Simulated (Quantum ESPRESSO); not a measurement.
# Collinear magnetic orders of Mn3Sn with Quantum ESPRESSO

A self-consistent run ends on one state, which hangs on the start. Several orders of Mn3Sn are started in Quantum ESPRESSO and their energies compared.

Main program and level: Quantum ESPRESSO 7.5; PBE; plane waves with GBRV 1.5 PBE potentials, no spin-orbit coupling.

The experiments to compare with:

“Flat band-engineered spin-density wave and the emergent multi-k magnetic state in the topological kagome metal Mn3Sn” (2023, arxiv:2306.04312) quotes from earlier work for Mn3Sn, hexagonal kagome, inverse triangular antiferromagnet (bulk crystal): moment (ordered moment per Mn, earlier study) 3 ± 0.01 μB [literature value from an earlier study, temperature not stated; this work finds about …].

### Step 1. The starting structure

It takes space group P6_3/mmc (No. 194, hexagonal). Conventional cell: a = 5.670 Å, b = 5.670 Å, c = 4.530 Å, α = 90.00°, β = 90.00°, γ = 120.00°. Nearest to Mn lie 4 Sn at 2.79 to 2.84 Å and 8 Mn at 2.80 to 2.84 Å. Nearest to Sn lie 12 Mn at 2.79 to 2.84 Å. Farther neighbours are not listed.

As a file:

```cif
data_structure
_symmetry_space_group_name_H-M 'P 1'
_symmetry_Int_Tables_number 1
_cell_length_a 5.6700
_cell_length_b 5.6700
_cell_length_c 4.5300
_cell_angle_alpha 90.000
_cell_angle_beta 90.000
_cell_angle_gamma 120.000
_cell_volume 126.12
loop_
_atom_site_label
_atom_site_type_symbol
_atom_site_fract_x
_atom_site_fract_y
_atom_site_fract_z
_atom_site_occupancy
Mn1 Mn 0.83300 0.66600 0.25000 1
Mn2 Mn 0.16700 0.83300 0.75000 1
Mn3 Mn 0.33400 0.16700 0.25000 1
Mn4 Mn 0.16700 0.33400 0.75000 1
Mn5 Mn 0.83300 0.16700 0.25000 1
Mn6 Mn 0.66600 0.83300 0.75000 1
Sn7 Sn 0.33333 0.66667 0.25000 1
Sn8 Sn 0.66667 0.33333 0.75000 1
```

The cell comes from the Crystallography Open Database.

### Step 2. Run 1, typed as ferro ++++++

The signs are those of the starting moments on the seeded atoms, the atoms that are given a moment.

Input file pw.in:

```
&CONTROL
  calculation = 'scf'
  prefix = 'pwscf'
  outdir = './tmp'
  pseudo_dir = './pseudo'
  disk_io = 'nowf'
/
&SYSTEM
  ibrav = 0
  celldm(1) = 8
  nat = 8
  ntyp = 2
  ecutwfc = 40
  ecutrho = 280
  nbnd = 84
  occupations = 'smearing'
  smearing = 'fd'
  degauss = 0.00367493
  nspin = 2
  starting_magnetization(1) = 0.2333
  starting_magnetization(2) = 0
/
&ELECTRONS
  conv_thr = 1.6d-08
  electron_maxstep = 150
  mixing_beta = 0.3
/
ATOMIC_SPECIES
Mn     54.9380 mn_pbe_v1.5.uspp.F.UPF
Sn    118.7100 sn_pbe_v1.4.uspp.F.UPF
CELL_PARAMETERS alat
   1.3393433908285    0.0000000000000    0.0000000000000
  -0.6696716954143    1.1599054008583    0.0000000000000
   0.0000000000000    0.0000000000000    1.0700574180693
ATOMIC_POSITIONS crystal
Mn      0.8330000000    0.6660000000    0.2500000000
Mn      0.1670000000    0.8330000000    0.7500000000
Mn      0.3340000000    0.1670000000    0.2500000000
Mn      0.1670000000    0.3340000000    0.7500000000
Mn      0.8330000000    0.1670000000    0.2500000000
Mn      0.6660000000    0.8330000000    0.7500000000
Sn      0.3333333333    0.6666666667    0.2500000000
Sn      0.6666666667    0.3333333333    0.7500000000
K_POINTS automatic
8 8 8 0 0 0
```

The run is started by

```
> OMP_NUM_THREADS=1 mpirun -n 8 pw.x -nk 8 -in pw.in > pw.out
```

The log of the run:

```text
Program PWSCF v.7.5 starts

     Message from routine setup:
     using ibrav=0 with symmetry is DISCOURAGED, use correct ibrav instead

     K-points division:     npool     =       8
     Subspace diagonalization in iterative solution of the eigenvalue problem:

     G-vector sticks info
     --------------------
     sticks:   dense  smooth     PW     G-vecs:    dense   smooth      PW
     Sum        2221    1261    367                67497    29147    4597

     Using Slab Decomposition

     bravais-lattice index     =            0
     lattice parameter (alat)  =       8.0000  a.u.
     unit-cell volume          =     851.1215 (a.u.)^3
     number of atoms/cell      =            8
     number of atomic types    =            2
     number of electrons       =       118.00
     number of Kohn-Sham states=           84
     kinetic-energy cutoff     =      40.0000  Ry
     charge density cutoff     =     280.0000  Ry
     scf convergence threshold =      1.6E-08
     mixing beta               =       0.3000
     number of iterations used =            8  plain     mixing
     Exchange-correlation=  SLA  PW   PBX  PBC
                           (   1   4   3   4   0   0   0)

     celldm(1)=   8.000000  celldm(2)=   0.000000  celldm(3)=   0.000000
     celldm(4)=   0.000000  celldm(5)=   0.000000  celldm(6)=   0.000000

     crystal axes: (cart. coord. in units of alat)
               a(1) = (   1.339343   0.000000   0.000000 )
               a(2) = (  -0.669672   1.159905   0.000000 )
               a(3) = (   0.000000   0.000000   1.070057 )

     reciprocal axes: (cart. coord. in units 2 pi/alat)
               b(1) = (  0.746635  0.431070 -0.000000 )
               b(2) = (  0.000000  0.862139  0.000000 )
               b(3) = (  0.000000 -0.000000  0.934529 )

     PseudoPot. # 1 for Mn read from file:
     mn_pbe_v1.5.uspp.F.UPF
     Pseudo is Ultrasoft + core correction, Zval = 15.0
     Generated by new atomic code, or converted to UPF format
     Using radial grid of  859 points,  6 beta functions with:
                l(1) =   0
                l(2) =   0
                l(3) =   1
                l(4) =   1
                l(5) =   2
                l(6) =   2
     Q(r) pseudized with  8 coefficients,  rinner =    0.950   0.950   0.950
                                                       0.950   0.950

     PseudoPot. # 2 for Sn read from file:
     sn_pbe_v1.4.uspp.F.UPF
     Pseudo is Ultrasoft + core correction, Zval = 14.0
     Generated by new atomic code, or converted to UPF format
     Using radial grid of  891 points,  6 beta functions with:
                l(1) =   0
                l(2) =   0
                l(3) =   1
                l(4) =   1
                l(5) =   2
                l(6) =   2
     Q(r) pseudized with  8 coefficients,  rinner =    1.350   1.350   1.350
                                                       1.350   1.350

     atomic species   valence    mass     pseudopotential
     Mn               15.00    54.93800     Mn( 1.00)
     Sn               14.00   118.71000     Sn( 1.00)

     Starting magnetic structure
     atomic species   magnetization
     Mn              0.233
     Sn              0.000

     24 Sym. Ops., with inversion, found (12 have fractional translation)

   Cartesian axes

     site n.     atom                  positions (alat units)
         1        Mn     tau(   1) = (   0.6696717   0.7724970   0.2675144  )
         2        Mn     tau(   2) = (  -0.3341662   0.9662012   0.8025431  )
         3        Mn     tau(   3) = (   0.3355055   0.1937042   0.2675144  )
         4        Mn     tau(   4) = (  -0.0000000   0.3874084   0.8025431  )
         5        Mn     tau(   5) = (   1.0038379   0.1937042   0.2675144  )
         6        Mn     tau(   6) = (   0.3341662   0.9662012   0.8025431  )
         7        Sn     tau(   7) = (  -0.0000000   0.7732703   0.2675144  )
         8        Sn     tau(   8) = (   0.6696717   0.3866351   0.8025431  )

     number of k points=    50  Fermi-Dirac smearing, width (Ry)=  0.0037
                       cart. coord. in units 2pi/alat
        k(    1) = (   0.0000000   0.0000000   0.0000000), wk =   0.0019531
        k(    2) = (   0.0000000   0.0000000   0.1168162), wk =   0.0039062
        k(    3) = (   0.0000000   0.0000000   0.2336323), wk =   0.0039062
        k(    4) = (   0.0000000   0.0000000   0.3504485), wk =   0.0039062
        k(    5) = (   0.0000000   0.0000000  -0.4672646), wk =   0.0019531
        [... 45 further k-points ...]

     Dense  grid:    67497 G-vectors     FFT dimensions: (  60,  60,  48)

     Smooth grid:    29147 G-vectors     FFT dimensions: (  45,  45,  36)

     Check: negative core charge=   -0.000049
     Generating pointlists ...
     new r_m :   0.2721 (alat units)  2.1769 (a.u.) for type    1
     new r_m :   0.2721 (alat units)  2.1769 (a.u.) for type    2

     Initial potential from superposition of free atoms

     starting charge     112.9994, renormalised to     118.0000
     Starting wfcs are   96 randomized atomic wfcs

     Self-consistent Calculation

     iteration #  1     ecut=    40.00 Ry     beta= 0.30
     Davidson diagonalization with overlap
     ethr =  1.00E-02,  avg # of iterations =  3.0

     total energy              =   -1582.63499680 Ry
     estimated scf accuracy    <      14.33262516 Ry

     total magnetization       =    12.45 Bohr mag/cell
     absolute magnetization    =    12.85 Bohr mag/cell

     iteration #  2     ecut=    40.00 Ry     beta= 0.30
     Davidson diagonalization with overlap
     ethr =  1.00E-02,  avg # of iterations =  2.3

     total energy              =   -1585.30207425 Ry
     estimated scf accuracy    <       1.89974447 Ry

     total magnetization       =    18.43 Bohr mag/cell
     absolute magnetization    =    19.04 Bohr mag/cell

     iteration #  3     ecut=    40.00 Ry     beta= 0.30
     Davidson diagonalization with overlap
     ethr =  1.61E-03,  avg # of iterations =  1.7

     total energy              =   -1585.57623439 Ry
     estimated scf accuracy    <       0.10226486 Ry

     total magnetization       =    18.58 Bohr mag/cell
     absolute magnetization    =    19.24 Bohr mag/cell

     [... further iterations left out ...]

     iteration # 10     ecut=    40.00 Ry     beta= 0.30
     Davidson diagonalization with overlap
     ethr =  1.59E-08,  avg # of iterations =  2.2

     total energy              =   -1585.60859214 Ry
     estimated scf accuracy    <       0.00000095 Ry

     total magnetization       =    18.99 Bohr mag/cell
     absolute magnetization    =    20.01 Bohr mag/cell

     iteration # 11     ecut=    40.00 Ry     beta= 0.30
     Davidson diagonalization with overlap
     ethr =  8.03E-10,  avg # of iterations =  2.8

     total energy              =   -1585.60859266 Ry
     estimated scf accuracy    <       0.00000040 Ry

     total magnetization       =    18.99 Bohr mag/cell
     absolute magnetization    =    20.01 Bohr mag/cell

     iteration # 12     ecut=    40.00 Ry     beta= 0.30
     Davidson diagonalization with overlap
     ethr =  3.39E-10,  avg # of iterations =  2.1

     total energy              =   -1585.60859282 Ry
     estimated scf accuracy    <       0.00000004 Ry

     total magnetization       =    18.99 Bohr mag/cell
     absolute magnetization    =    20.01 Bohr mag/cell

     iteration # 13     ecut=    40.00 Ry     beta= 0.30
     Davidson diagonalization with overlap
     ethr =  3.07E-11,  avg # of iterations =  2.7

     Magnetic moment per site  (integrated on atomic sphere of radius R)
     atom   1 (R=0.272)  charge= 13.7881  magn=  3.1726
     atom   2 (R=0.272)  charge= 13.7881  magn=  3.1726
     atom   3 (R=0.272)  charge= 13.7881  magn=  3.1726
     atom   4 (R=0.272)  charge= 13.7881  magn=  3.1726
     atom   5 (R=0.272)  charge= 13.7881  magn=  3.1726
     atom   6 (R=0.272)  charge= 13.7881  magn=  3.1726
     atom   7 (R=0.272)  charge= 11.7656  magn= -0.1314
     atom   8 (R=0.272)  charge= 11.7656  magn= -0.1314

     End of self-consistent calculation

     Number of k-points >= 100: set verbosity='high' to print the bands.

     the Fermi energy is    15.1231 ev

!    total energy              =   -1585.60859286 Ry
     estimated scf accuracy    <          3.6E-09 Ry
     smearing contrib. (-TS)   =      -0.00311440 Ry
     internal energy E=F+TS    =   -1585.60547845 Ry

     The total energy is F=E-TS. E is the sum of the following terms:
     one-electron contribution =    -690.30177142 Ry
     hartree contribution      =     412.04833549 Ry
     xc contribution           =    -246.09849257 Ry
     ewald contribution        =   -1061.25354995 Ry

     total magnetization       =    18.99 Bohr mag/cell
     absolute magnetization    =    20.01 Bohr mag/cell

     convergence has been achieved in  13 iterations

=------------------------------------------------------------------------------=
   JOB DONE.
=------------------------------------------------------------------------------=
```

Elapsed: 2.1 min, on 8 MPI ranks of Arm Neoverse V2, shared host; peak memory 1.5 GiB.

Spin moment in the atom's sphere by atom:

```tsv
atom	spin moment in the atom's sphere (μB)
Mn1	3.17
Mn2	3.17
Mn3	3.17
Mn4	3.17
Mn5	3.17
Mn6	3.17
Sn7	-0.13
Sn8	-0.13
```

This step gave:

- smearing term TS: 0.04237 eV
- magnetization: 18.99 μB
- absolute magnetization: 20.01 μB
- final state: ferromagnetic

### Step 3. Run 2, typed as antiferro +++−−−

Input file pw.in:

```
&CONTROL
  calculation = 'scf'
  prefix = 'pwscf'
  outdir = './tmp'
  pseudo_dir = './pseudo'
  disk_io = 'nowf'
/
&SYSTEM
  ibrav = 0
  celldm(1) = 8
  nat = 8
  ntyp = 3
  ecutwfc = 40
  ecutrho = 280
  nbnd = 73
  occupations = 'smearing'
  smearing = 'fd'
  degauss = 0.00367493
  nspin = 2
  starting_magnetization(1) = 0.2333
  starting_magnetization(2) = -0.2333
  starting_magnetization(3) = 0
/
&ELECTRONS
  conv_thr = 1.6d-08
  electron_maxstep = 150
  mixing_beta = 0.3
/
ATOMIC_SPECIES
Mn1    54.9380 mn_pbe_v1.5.uspp.F.UPF
Mn2    54.9380 mn_pbe_v1.5.uspp.F.UPF
Sn    118.7100 sn_pbe_v1.4.uspp.F.UPF
CELL_PARAMETERS alat
   1.3393433908285    0.0000000000000    0.0000000000000
  -0.6696716954143    1.1599054008583    0.0000000000000
   0.0000000000000    0.0000000000000    1.0700574180693
ATOMIC_POSITIONS crystal
Mn1     0.8330000000    0.6660000000    0.2500000000
Mn1     0.1670000000    0.8330000000    0.7500000000
Mn1     0.3340000000    0.1670000000    0.2500000000
Mn2     0.1670000000    0.3340000000    0.7500000000
Mn2     0.8330000000    0.1670000000    0.2500000000
Mn2     0.6660000000    0.8330000000    0.7500000000
Sn      0.3333333333    0.6666666667    0.2500000000
Sn      0.6666666667    0.3333333333    0.7500000000
K_POINTS automatic
8 8 8 0 0 0
```

The log of the run:

```text
[banner, memory and clock lines left out]
Program PWSCF v.7.5 starts

     Message from routine setup:
     using ibrav=0 with symmetry is DISCOURAGED, use correct ibrav instead

     bravais-lattice index     =            0
     lattice parameter (alat)  =       8.0000  a.u.
     unit-cell volume          =     851.1215 (a.u.)^3
     number of atoms/cell      =            8
     number of atomic types    =            3
     number of electrons       =       118.00
     number of Kohn-Sham states=           73
     kinetic-energy cutoff     =      40.0000  Ry
     charge density cutoff     =     280.0000  Ry
     scf convergence threshold =      1.6E-08
     mixing beta               =       0.3000
     number of iterations used =            8  plain     mixing
     Exchange-correlation=  SLA  PW   PBX  PBC
                           (   1   4   3   4   0   0   0)

     celldm(1)=   8.000000  celldm(2)=   0.000000  celldm(3)=   0.000000
     celldm(4)=   0.000000  celldm(5)=   0.000000  celldm(6)=   0.000000

     crystal axes: (cart. coord. in units of alat)
               a(1) = (   1.339343   0.000000   0.000000 )
               a(2) = (  -0.669672   1.159905   0.000000 )
               a(3) = (   0.000000   0.000000   1.070057 )

     reciprocal axes: (cart. coord. in units 2 pi/alat)
               b(1) = (  0.746635  0.431070 -0.000000 )
               b(2) = (  0.000000  0.862139  0.000000 )
               b(3) = (  0.000000 -0.000000  0.934529 )

     PseudoPot. # 1 for Mn read from file:
     mn_pbe_v1.5.uspp.F.UPF
     Pseudo is Ultrasoft + core correction, Zval = 15.0

     PseudoPot. # 2 for Mn read from file:
     mn_pbe_v1.5.uspp.F.UPF
     Pseudo is Ultrasoft + core correction, Zval = 15.0

     PseudoPot. # 3 for Sn read from file:
     sn_pbe_v1.4.uspp.F.UPF
     Pseudo is Ultrasoft + core correction, Zval = 14.0

     atomic species   valence    mass     pseudopotential
     Mn1              15.00    54.93800     Mn( 1.00)
     Mn2              15.00    54.93800     Mn( 1.00)
     Sn               14.00   118.71000     Sn( 1.00)

     Starting magnetic structure
     atomic species   magnetization
     Mn1             0.233
     Mn2            -0.233
     Sn              0.000

      4 Sym. Ops. (no inversion) found ( 2 have fractional translation)

   Cartesian axes

     site n.     atom                  positions (alat units)
         1        Mn1    tau(   1) = (   0.6696717   0.7724970   0.2675144  )
         2        Mn1    tau(   2) = (  -0.3341662   0.9662012   0.8025431  )
         3        Mn1    tau(   3) = (   0.3355055   0.1937042   0.2675144  )
         4        Mn2    tau(   4) = (  -0.0000000   0.3874084   0.8025431  )
         5        Mn2    tau(   5) = (   1.0038379   0.1937042   0.2675144  )
         6        Mn2    tau(   6) = (   0.3341662   0.9662012   0.8025431  )
         7        Sn     tau(   7) = (  -0.0000000   0.7732703   0.2675144  )
         8        Sn     tau(   8) = (   0.6696717   0.3866351   0.8025431  )

     number of k points=   105  Fermi-Dirac smearing, width (Ry)=  0.0037

     Number of k-points >= 100: set verbosity='high' to print them.

     Dense  grid:    67497 G-vectors     FFT dimensions: (  60,  60,  48)

     Smooth grid:    29147 G-vectors     FFT dimensions: (  45,  45,  36)

     Check: negative core charge=   -0.000049
     Generating pointlists ...
     new r_m :   0.2721 (alat units)  2.1769 (a.u.) for type    1
     new r_m :   0.2721 (alat units)  2.1769 (a.u.) for type    2
     new r_m :   0.2721 (alat units)  2.1769 (a.u.) for type    3

     Initial potential from superposition of free atoms

     starting charge     112.9994, renormalised to     118.0000
     Starting wfcs are   96 randomized atomic wfcs

     Self-consistent Calculation

     iteration #  1     ecut=    40.00 Ry     beta= 0.30
     Davidson diagonalization with overlap
     ethr =  1.00E-02,  avg # of iterations =  2.8

     total energy              =   -1582.86242585 Ry
     estimated scf accuracy    <      13.80694152 Ry

     total magnetization       =     0.00 Bohr mag/cell
     absolute magnetization    =    12.99 Bohr mag/cell

     iteration #  2     ecut=    40.00 Ry     beta= 0.30
     Davidson diagonalization with overlap
     ethr =  1.00E-02,  avg # of iterations =  3.0

     total energy              =   -1585.30030291 Ry
     estimated scf accuracy    <       1.22724179 Ry

     total magnetization       =     0.01 Bohr mag/cell
     absolute magnetization    =    19.01 Bohr mag/cell

     [... further iterations left out ...]

     iteration # 20     ecut=    40.00 Ry     beta= 0.30
     Davidson diagonalization with overlap
     ethr =  8.86E-11,  avg # of iterations =  2.0

     total energy              =   -1585.58826959 Ry
     estimated scf accuracy    <       0.00000002 Ry

     total magnetization       =    -0.00 Bohr mag/cell
     absolute magnetization    =    19.37 Bohr mag/cell

     iteration # 21     ecut=    40.00 Ry     beta= 0.30
     Davidson diagonalization with overlap
     ethr =  1.60E-11,  avg # of iterations =  3.9

     Magnetic moment per site  (integrated on atomic sphere of radius R)
     atom   1 (R=0.272)  charge= 13.7838  magn=  3.0369
     atom   2 (R=0.272)  charge= 13.7779  magn=  3.1893
     atom   3 (R=0.272)  charge= 13.7838  magn=  3.0369
     atom   4 (R=0.272)  charge= 13.7838  magn= -3.0370
     atom   5 (R=0.272)  charge= 13.7779  magn= -3.1895
     atom   6 (R=0.272)  charge= 13.7838  magn= -3.0370
     atom   7 (R=0.272)  charge= 11.7809  magn=  0.0026
     atom   8 (R=0.272)  charge= 11.7809  magn= -0.0026

     End of self-consistent calculation

     Number of k-points >= 100: set verbosity='high' to print the bands.

     the Fermi energy is    15.1492 ev

!    total energy              =   -1585.58826961 Ry
     estimated scf accuracy    <          7.5E-09 Ry
     smearing contrib. (-TS)   =      -0.00745141 Ry
     internal energy E=F+TS    =   -1585.58081819 Ry

     The total energy is F=E-TS. E is the sum of the following terms:
     one-electron contribution =    -689.84823045 Ry
     hartree contribution      =     411.47132983 Ry
     xc contribution           =    -245.95036762 Ry
     ewald contribution        =   -1061.25354995 Ry

     total magnetization       =    -0.00 Bohr mag/cell
     absolute magnetization    =    19.37 Bohr mag/cell

     convergence has been achieved in  21 iterations
```

Wall time 5.4 min (8 MPI ranks); peak memory 1.9 GiB; 43 min of CPU time.

Spin moment in the atom's sphere by atom:

```tsv
atom	spin moment in the atom's sphere (μB)
Mn1	3.04
Mn2	3.19
Mn3	3.04
Mn4	-3.04
Mn5	-3.19
Mn6	-3.04
Sn7	0.00
Sn8	0.00
```

This step gave:

```
smearing term TS       : 0.1014 eV
magnetization          : 0 μB
absolute magnetization : 19.37 μB
final state            : antiferromagnetic
```

[end of part 1 of 2]

[Logs and program files are shortened in this print: banners, set-up blocks, solver, clock and traceback lines can be left out without a mark of their own.]

[Logs are printed without paths, hosts, clocks, repeated set-up lines and the standing remarks that a program may print on its own settings, such as how far it seeks lower states.]

[Hosts, paths, dates, database ids (printed as entryN), source tags and the programs' standing remarks are cut or masked in the printed files.]

[Where a cell is said to come from a database of computed structures, the database is the Materials Project.]
